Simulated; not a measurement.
# The (001) face of MoSi2 (12-atom slab): surface electronic structure

Aim: the bands that angle-resolved photoemission would see on the (001) face of MoSi2 (12-atom slab), and the vacuum level.

Method: DFT, PBE, plane-wave PAW, default files, scalar-relativistic.

The database entry behind the starting cell is an old determination (1927), so it need not match the best structure at ambient conditions.

## Step 1: Set-up

The structure is tetragonal, space group I4/mmm (No. 139). The conventional cell has a = 3.200 Å, b = 3.200 Å, c = 7.861 Å, α = 90.00°, β = 90.00°, γ = 90.00°. Nearest to Mo lie 10 Si at 2.62 Å. Si has 5 Si at 2.61 to 2.63 Å and 5 Mo at 2.62 Å nearest. Farther neighbours are not listed.

## Step 2: The crystal that the slab is cut from

The crystal itself, as given and without relaxation, is the reference for what the surface changes.

input.yaml reads:

```yaml
crystal:
  lattice:
    - [-1.6, 1.6, 3.9305]
    - [1.6, -1.6, 3.9305]
    - [1.6, 1.6, -3.9305]
  atoms:
    - { symbol: Mo, position: [0.0, 0.0, 0.0] }
    - { symbol: Si, position: [0.667, 0.667, 0.0] }
    - { symbol: Si, position: [0.333, 0.333, 0.0] }
kpoints:
  mp_grid: { grid: [18, 18, 18] }
scf:
  occupations: { method: fermi_dirac, width: 0.05 }
  n_extra_bands: 12
hamiltonian:
  xc: pbe
  pseudopotentials: { kind: paw }
output:
  forces: true
  stress: true
  dos:
    projected: true
    de: 0.05
    e_range: [-30, 12]
    nscf_kmesh: { grid: [24, 24, 24] }
```

Command:

```console
> dft run input.yaml --threads 4 --pin off --max-ram 14336MiB --backend cpu --events-out ev --progress --plain --runs-dir out
```

Numbers of over 12 decimals in the logs are rounded to 6 here.

What it wrote:

```text
basis.fft_grid_basis auto: the FFT boxes are laid along the combinations [[1, 0, 1], [0, 1, 1], [0, 0, 1]] of the cell's own vectors, 3.200, 3.200 and 4.535 Å long. The dense box has 24×24×32 points. Along the cell's own vectors, as sized, it would have 32×32×32, 1.78 times as many. Of the 16 symmetry operations that the crystal satisfies within crystal.symmetry.tolerance (time reversal apart; of a slab, those that k [...]
scf.n_extra_bands = 12 over 11 filled bands (N_el = 22.0): the run solves 23 bands
Engine: dft, x86_64-unknown-linux-gnu
Pseudopotentials: kind: paw
Pseudopotential: Mo, paw, valence charge 14, recommended cutoff 420 eV (normal), Mo.paw
Pseudopotential: Si, paw, valence charge 4, recommended cutoff 420 eV (normal), Si.paw
Functional definition: PBE
  parameter kappa = 0.804
  parameter beta = 0.066725
  exchange = pbe_x(kappa = kappa, mu = beta*pi^2/3)
  correlation = pbe_c(beta = beta)
Crystal: 3 atoms, lattice volume = 40.248 Å³
Basis set: ecut = 420 eV, 769 PW (Γ), FFT grids on a1+a3, a2+a3, a3, exchange–correlation on 48×48×64 points (8 copies of the dense FFT grid, shifted against one another)
Bands: 23, of which v1, the nominal top of the filled ones, is band 11 counted from 1 (10 counted from 0)
Symmetry: 16 space group operations
Space group: I4/mmm (ITA 139), of the structure as read, at distance tolerance 3.4e-5 Å
k-points: 480 of 5832
Non-local potential: Mo, projectors of the file, l = 0: 3, l = 1: 2, l = 2: 2, l = 3: 1
Non-local potential: Si, projectors of the file, l = 0: 2, l = 1: 2, l = 2: 2
PAW form: soft (Blöchl's): semilocal exchange-correlation on the pseudo side does not see the compensation charge
PAW one-centre angular grid: Mo, 590 points (default); XC on 64 Gauss nodes
PAW one-centre angular grid: Si, 110 points (default); XC on 64 Gauss nodes
Initial density: superposition of atomic densities (neutral atoms: chi_scale 0, normalization atom), corrected by the library's trained network
Initial wavefunctions: pseudopotential atomic-orbital guess
Functional: x = pbe(κ = 0.804, μ = 0.219515), c = pbe(β = 0.066725)
SCF iter   1: F=—  HF=-6229.119959 eV  |F-HF|=—  |Δ(HF+E_count)|=         —  Δρ=4.76e-3  dr2=8.42e-3  ethr=1.77e-3  ⟨swp⟩=5.1  Hψ=56751  notcnv=0  defer=168
preconditioner: auto → Kerker (q_TF=auto, 2.467 Å⁻¹)  [metal: Δε(μ)=0.066 eV  Ē_g=12.590 eV  σ=0.050 eV  W_gap=0.31  n_scr=10 (ndim 8)  ℏωp=21.9 eV  f_vac=0.000  D(μ)=0.22/eV (n_scr^D=0)]
SCF iter   2: F=—  HF=-6229.118719 eV  |F-HF|=—  |Δ(HF+E_count)|=   1.24e-3  Δρ=2.67e-3  dr2=3.43e-3  ethr=3.83e-5  ⟨swp⟩=1.0  Hψ=14880  notcnv=0  defer=1523
SCF iter   3: F=—  HF=-6229.118038 eV  |F-HF|=—  |Δ(HF+E_count)|=   6.82e-4  Δρ=2.94e-4  dr2=2.90e-5  ethr=1.56e-5  ⟨swp⟩=2.3  Hψ=13597  notcnv=0  defer=1523
SCF iter   4: F=—  HF=-6229.118021 eV  |F-HF|=—  |Δ(HF+E_count)|=   1.62e-5  Δρ=6.97e-5  dr2=2.86e-6  ethr=1.32e-7  ⟨swp⟩=2.5  Hψ=14273  notcnv=0  defer=1523
iter 5 did not close the SCF: its close was put off for the readings that it lacked (scf_convergence_deferred on its scf_iter line)
SCF iter   5: F=-6229.118021 eV  HF=-6229.118021 eV  |F-HF|=5.78e-9  |Δ(HF+E_count)|=   5.83e-7  Δρ=1.39e-5  dr2=5.26e-8  ethr=1.30e-8  ⟨swp⟩=2.1  Hψ=11125  notcnv=0  defer=1523
SCF iter   6: F=-6229.118021 eV  HF=-6229.118021 eV  |F-HF|=1.02e-10  |Δ(HF+E_count)|=   3.83e-9  Δρ=1.78e-6  dr2=7.95e-10  ethr=2.39e-10  ⟨swp⟩=6.6  Hψ=47827  notcnv=0
SCF 1 converged in 6 iterations: F = -6229.118021 eV  dr2 = 7.95e-10
  greatest PAW one-centre occupation: 0.998 electrons in one spin orbital (limit 2), on the Mo atom at site 0 (counted from 0), in its partial waves of l = 0
NSCF: frozen V_eff on 1063 k-points
SCF converged after 6 iterations
Free energy (F): -6229.118021 eV
Harris-Foulkes:  -6229.118021 eV  (|F-HF|=1.02e-10)
Internal energy: -6229.116042 eV  (E = F + TS)
E sigma→0 (E₀):  -6229.117031 eV
Entropy (-TS):   -0.001979 eV (-0.660 meV/atom)
Fermi energy:    15.981801 eV
--- Per-component energies (eV) ---
  E_band       = -46.625529
  E_kinetic    = 531.231445
  E_local      = -1147.703203  (includes V_loc(G=0)·N_el)
  E_nonlocal   = 192.662403
  E_hartree    = 427.480464
  E_xc         = -298.470888
  E_vxc        = -328.821097  (∫ρ·V_xc dr)
  E_paw        = -4226.794185  (= ΣΔE_a)
  E_vpaw       = -148.956265  (= ΣTr[D̂ρ^β])
  E_aug_tail   = 0.000041  (compensation charges beyond the density's cutoff)
  E_ewald      = -1707.522119
  E_smearing   = -0.001979  (= −TS)
  E_closure    = -0.000000  (closes the sum)
  Σ components = -6229.118021   (vs F -6229.118021, Δ=0.00e0)
--- Forces (eV/Å), atoms counted from 1 ---
  atom   1  Mo     0.00000000     0.00000000     0.00000000
  atom   2  Si    -0.00000000     0.00000000    -0.28389733
  atom   3  Si     0.00000000    -0.00000000     0.28389733
  max |Σ_I F_I| component: 5.55e-17 eV/Å
--- Stress (GPa, compression-positive) ---
        2.643455      -0.000000       0.000000
       -0.000000       2.643455       0.000000
        0.000000       0.000000       1.418988
  P = ⅓ Tr σ = 2.2353 GPa (22.353 kbar)
--- Band table (eV; the first three rows and the last of 480) ---
  k-point 0: bands = [... 7 lower, 12.9673, 13.3267, 13.3267, 16.3955, 19.0615, 19.0962, 19.6215, 19.6215, ... 8 higher]
  k-point 1: bands = [... 7 lower, 12.9948, 13.0754, 13.7287, 16.0363, 18.7461, 19.2883, 19.4445, 19.6643, ... 8 higher]
  k-point 2: bands = [... 7 lower, 12.4698, 13.0804, 14.2762, 15.1698, 18.3066, 19.3478, 19.5698, 19.7632, ... 8 higher]
  k-point 479: bands = [... 7 lower, 13.6996, 15.3969, 15.3969, 15.4587, 15.4587, 16.5299, 20.6026, 21.1417, ... 8 higher]
```

Elapsed: 30 s, on 4 threads of Intel Xeon at 2.50GHz (Skylake/Cascade Lake), shared host; peak memory 0.73 GiB; 100 s of CPU time.

This step gave:

```yaml
free_energy: -6229.1180 eV
energy_at_zero_smearing: -6229.1170 eV
smearing_term_ts: 0.001979 eV
fermi_energy: 15.98 eV
symmetry_operations: 16
pressure: 2.235 GPa
zero_of_energy: Fermi level
share_of_occupied_states_in_no_projected_shell: 0.0149 of the occupied states in the window
dos_at_the_fermi_level: 0.2597 states/eV/cell
```

Recipe: projected DOS times atomic cross section and asymmetry factor (linear light, 0° from the polarisation), occupied states only, Fermi edge at 300 K, a Lorentzian width of 0.05 eV growing by 0.03 eV per eV of binding energy, and a resolution of 0.35 eV. Curves are cut 10 eV under the photon energy, above any shell that the free atom's threshold puts out of reach, or at the lower edge of the window: 11.2 eV at 21.2 eV, 14.9 eV at 60 eV, 14.9 eV at 900 eV, 14.9 eV at 1486.7 eV and 14.9 eV at 5950 eV. Matrix elements of the solid and inelastic losses aren't modelled, nor non-dipole terms, which matter above 3 keV.

Share of each shell in the spectrum's area (%), by photon energy:

| shell | 21.2 eV | 60 eV | 900 eV | 1486.7 eV | 5950 eV |
| --- | --- | --- | --- | --- | --- |
| Mo 5s | 0.0 | 0.5 | 1.2 | 1.9 | 9.1 |
| Mo 4d | 94.6 | 57.9 | 72.3 | 68.1 | 36.0 |
| Si 3s | 1.9 | 16.3 | 18.4 | 23.7 | 51.5 |
| Si 3p | 3.3 | 25.3 | 7.8 | 5.8 | 2.5 |

The DOS rests on a finite mesh, so a small value at the Fermi level is uncertain. At the Fermi level the DOS is 0.26 states/eV a cell, and on the broadened curves Mo 4d holds 67 % of the total there.

## Step 3: Relaxation

System of this step: Si2Mo. The cell holds 12 atoms: 8 Si and 4 Mo. Its edges and angles: a = 3.200 Å, b = 3.200 Å, c = 30.417 Å, α = 90.0°, β = 90.0°, γ = 90.0°. It derives from Si2Mo. How the cell was made: stoichiometric; both faces alike. Regions: L1, 1 atom (1 Si); L2, 1 atom (1 Mo); L3, 1 atom (1 Si); mid, 2 atoms (2 Si); rest, 7 atoms (4 Si and 3 Mo). Vacuum lies along c.

The cut or typed positions aren't at rest, and spectra shift with geometry, so the relaxation comes first. 4 atoms are held to stand for the bulk.

input.yaml reads:

```yaml
crystal:
  lattice:
    - [3.2, 0.0, 0.0]
    - [0.0, 3.2, 0.0]
    - [0.0, 0.0, 30.417074]
  atoms:
    - { symbol: Si, position: [0.5, 0.5, 0.736989824] }
    - { symbol: Mo, position: [1.0, 1.0, 0.693830281] }
    - { symbol: Si, position: [0.5, 0.5, 0.650670738] }
    - { symbol: Si, position: [1.0, 1.0, 0.607769636] }
    - { symbol: Mo, position: [0.5, 0.5, 0.564610094] }
    - { symbol: Si, position: [1.0, 1.0, 0.521450551] }
    - { symbol: Si, position: [0.5, 0.5, 0.478549449] }
    - { symbol: Mo, position: [1.0, 1.0, 0.435389906] }
    - { symbol: Si, position: [0.5, 0.5, 0.392230364] }
    - { symbol: Si, position: [1.0, 1.0, 0.349329262] }
    - { symbol: Mo, position: [0.5, 0.5, 0.306169719] }
    - { symbol: Si, position: [1.0, 1.0, 0.263010176] }
kpoints:
  mp_grid: { grid: [10, 10, 1] }
scf:
  occupations: { method: fermi_dirac, width: 0.05 }
  n_extra_bands: 11
hamiltonian:
  xc: pbe
  pseudopotentials: { kind: paw }
output:
  forces: true
  write_potential: true
  volumetric_format: []
relax:
  f_tol: 0.03
  max_steps: 45
  constraints: [{ sites: [4, 5, 6, 7] }]
```

What it wrote:

```text
[...]
Crystal: 12 atoms, lattice volume = 311.471 Å³
Basis set: ecut = 420 eV, 6117 PW (Γ), exchange–correlation on 48×48×432 points (8 copies of the dense FFT grid, shifted against one another)
Bands: 55, of which v1, the nominal top of the filled ones, is band 44 counted from 1 (43 counted from 0)
Symmetry: 16 space group operations
[...]
k-points: 21 of 100
[...]
SCF iter   1: F=—  HF=-24913.445902 eV  |F-HF|=—  |Δ(HF+E_count)|=         —  Δρ=4.94e-3  dr2=6.57e-2  ethr=1.77e-3  ⟨swp⟩=10.8  Hψ=6535  notcnv=0  defer=11
[...]
SCF iter   6: F=-24913.439030 eV  HF=-24913.439027 eV  |F-HF|=2.75e-6  |Δ(HF+E_count)|=   4.88e-5  Δρ=7.25e-5  dr2=2.02e-5  ethr=2.56e-8  ⟨swp⟩=13.0  Hψ=12666  notcnv=0
SCF 1 converged in 6 iterations: F = -24913.439030 eV  dr2 = 2.02e-5
[...]
relax step   1: F+E_penalty+E_count = -24913.43902979 eV  Δ(F+E_penalty+E_count) = +0.000e0 eV  max|allowed force component| = 6.176e-1 eV/Å  Δτ_max = 0.0000 Å  (6 SCF iters, dr2 threshold 2.25e-5 eV, accepted)
[...]
iter 1 solved again at ethr=7.60e-5 eV; its pass at ethr=3.10e-3 eV (dr2=6.69e-2 eV) is discarded
[...]
SCF iter   6: F=-24913.505537 eV  HF=-24913.505545 eV  |F-HF|=8.61e-6  |Δ(HF+E_count)|=   1.82e-5  Δρ=2.70e-5  dr2=1.03e-5  ethr=2.71e-8  ⟨swp⟩=14.4  Hψ=12580  notcnv=0
SCF 2 converged in 6 iterations: F = -24913.505537 eV  dr2 = 1.03e-5
relax step   2: F+E_penalty+E_count = -24913.50553651 eV  Δ(F+E_penalty+E_count) = -6.651e-2 eV  max|allowed force component| = 1.465e-1 eV/Å  Δτ_max = 0.0867 Å  (6 SCF iters, dr2 threshold 2.38e-5 eV, accepted)
SCF iter   1: F=—  HF=-24913.507415 eV  |F-HF|=—  |Δ(HF+E_count)|=         —  Δρ=7.96e-4  dr2=1.00e-2  ethr=1.28e-5  ⟨swp⟩=2.8  Hψ=2468  notcnv=0  defer=50
[...]
SCF iter   6: F=-24913.506837 eV  HF=-24913.506837 eV  |F-HF|=2.63e-8  |Δ(HF+E_count)|=   5.88e-7  Δρ=1.10e-5  dr2=3.28e-7  ethr=1.52e-9  ⟨swp⟩=13.7  Hψ=10595  notcnv=0
SCF 3 converged in 6 iterations: F = -24913.506837 eV  dr2 = 3.28e-7
relax step   3: F+E_penalty+E_count = -24913.50683682 eV  Δ(F+E_penalty+E_count) = -1.300e-3 eV  max|allowed force component| = 2.195e-2 eV/Å  Δτ_max = 0.0116 Å  (6 SCF iters, dr2 threshold 1.34e-6 eV, accepted)
[...]
SCF iter   4: F=-24913.506837 eV  HF=-24913.506837 eV  |F-HF|=1.25e-8  |Δ(HF+E_count)|=   7.42e-9  Δρ=8.28e-7  dr2=1.51e-8  ethr=1.14e-10  ⟨swp⟩=11.6  Hψ=9014  notcnv=0
SCF 4 converged in 4 iterations: F = -24913.506837 eV  dr2 = 1.51e-8
relax step   4: F+E_penalty+E_count = -24913.50683701 eV  Δ(F+E_penalty+E_count) = -1.874e-7 eV  max|allowed force component| = 2.185e-2 eV/Å  Δτ_max = 0.0000 Å  (4 SCF iters, accepted)
NSCF: frozen V_eff on 21 k-points
the band table was solved once a step of the walk had ended and its energy, with any forces and stress, was formed, with the checks that follow a solve (6851 applications of the Hamiltonian). They found nothing against the state; the energy, forces and stress were not computed again (output.eigenvalues in the input reference)
SCF converged after 4 iterations
Free energy (F): -24913.506837 eV
[...]
Internal energy: -24913.485063 eV  (E = F + TS)
E sigma→0 (E₀):  -24913.495950 eV
Entropy (-TS):   -0.021774 eV (-1.814 meV/atom)
Fermi energy:    6.058754 eV
[...]
--- Forces (eV/Å), atoms counted from 1 ---
  atom   1  Si    -0.00000000     0.00000000     0.00731296
  atom   2  Mo    -0.00000000    -0.00000000    -0.02184806
  atom   3  Si    -0.00000000     0.00000000    -0.00344717
  atom   4  Si    -0.00000000     0.00000000    -0.01047280
  atom   5  Mo     0.00000000    -0.00000000     0.05958529
  atom   6  Si     0.00000000     0.00000000     0.30470337
  atom   7  Si     0.00000000     0.00000000    -0.30470337
  atom   8  Mo     0.00000000    -0.00000000    -0.05958529
  atom   9  Si    -0.00000000     0.00000000     0.01047280
  atom  10  Si    -0.00000000     0.00000000     0.00344717
  atom  11  Mo    -0.00000000    -0.00000000     0.02184806
  atom  12  Si    -0.00000000     0.00000000    -0.00731296
  max |Σ_I F_I| component: 1.82e-17 eV/Å
--- Band table (eV; the first three rows and the last of 21) ---
  k-point 0: bands = [... 40 lower, 6.5026, 6.5026, 6.5728, 6.5793, 6.6625, 6.7234, 7.1297, 7.2264, ... 7 higher]
  k-point 1: bands = [... 40 lower, 5.8108, 5.9799, 6.0886, 6.1314, 6.4298, 7.0406, 7.2583, 7.3874, ... 7 higher]
  k-point 2: bands = [... 40 lower, 5.0700, 5.3703, 5.5821, 5.7403, 6.5186, 6.8757, 7.1319, 7.6475, ... 7 higher]
  k-point 20: bands = [... 40 lower, 4.4925, 4.4925, 4.8403, 4.8403, 6.5537, 6.5537, 8.1037, 8.1037, ... 7 higher]
--- Relaxed structure (4 steps of the walk, 4 accepted, 0 SCFs on fresh bases) ---
  F+E_penalty+E_count = -24913.50683701 eV   max|allowed force component| = 2.185e-2 eV/Å
  atoms:
    - { symbol: Si, position: [0.5, 0.5, 0.734166] }
    - { symbol: Mo, position: [1.0, 1.0, 0.693404] }
    - { symbol: Si, position: [0.5, 0.5, 0.651256] }
    - { symbol: Si, position: [1.0, 1.0, 0.608030] }
    - { symbol: Mo, position: [0.5, 0.5, 0.564610] }
    - { symbol: Si, position: [1.0, 1.0, 0.521451] }
    - { symbol: Si, position: [0.5, 0.5, 0.478549] }
    - { symbol: Mo, position: [1.0, 1.0, 0.435390] }
    - { symbol: Si, position: [0.5, 0.5, 0.391970] }
    - { symbol: Si, position: [1.0, 1.0, 0.348744] }
    - { symbol: Mo, position: [0.5, 0.5, 0.306596] }
    - { symbol: Si, position: [1.0, 1.0, 0.265834] }
```

Run time: 52 s. Hardware: 4 threads; peak memory 0.94 GiB.

Step by step:

| step | energy less that of the first step (eV) | largest force component (eV/Å) |
| --- | --- | --- |
| 1 | 0.0000 | 0.6176 |
| 2 | -0.0665 | 0.1465 |
| 3 | -0.0678 | 0.0220 |
| 4 | -0.0678 | 0.0218 |

Forces are held to the 16 operations that the run works with; a distortion that breaks them can't arise in this run.

The atoms that moved most (Å):

| atom | dx | dy | dz | length |
| --- | --- | --- | --- | --- |
| Si12 | 0.000 | 0.000 | 0.086 | 0.086 |
| Si1 | 0.000 | 0.000 | -0.086 | 0.086 |
| Si3 | 0.000 | 0.000 | 0.018 | 0.018 |
| Si10 | 0.000 | 0.000 | -0.018 | 0.018 |
| Mo11 | 0.000 | 0.000 | 0.013 | 0.013 |
| Mo2 | 0.000 | 0.000 | -0.013 | 0.013 |
| Si4 | 0.000 | 0.000 | 0.008 | 0.008 |
| Si9 | 0.000 | 0.000 | -0.008 | 0.008 |

This step gave:

```
free energy               : -24913.5068 eV
energy at zero smearing   : -24913.4960 eV
smearing term TS          : 0.02177 eV
Fermi energy              : 6.059 eV
work function, upper face : 4.485 eV
work function, lower face : 4.485 eV
```

The relaxation ends 5.7 meV an atom lower, with a largest force component of 0.022 eV/Å on the free atoms.

(Continued in part 2 of 3.)

[Logs are printed without paths, hosts, clocks, repeated set-up lines and the standing remarks that a program may print on its own settings, such as how far it seeks lower states.]

[Hosts, paths, dates, database ids (printed as entryN), source tags and the programs' standing remarks are cut or masked in the printed files.]

[Maps of the electrostatic potential energy from the program leave out the sawtooth potential of an applied field or a dipole correction, so their vacuum need not be flat; work functions include it.]
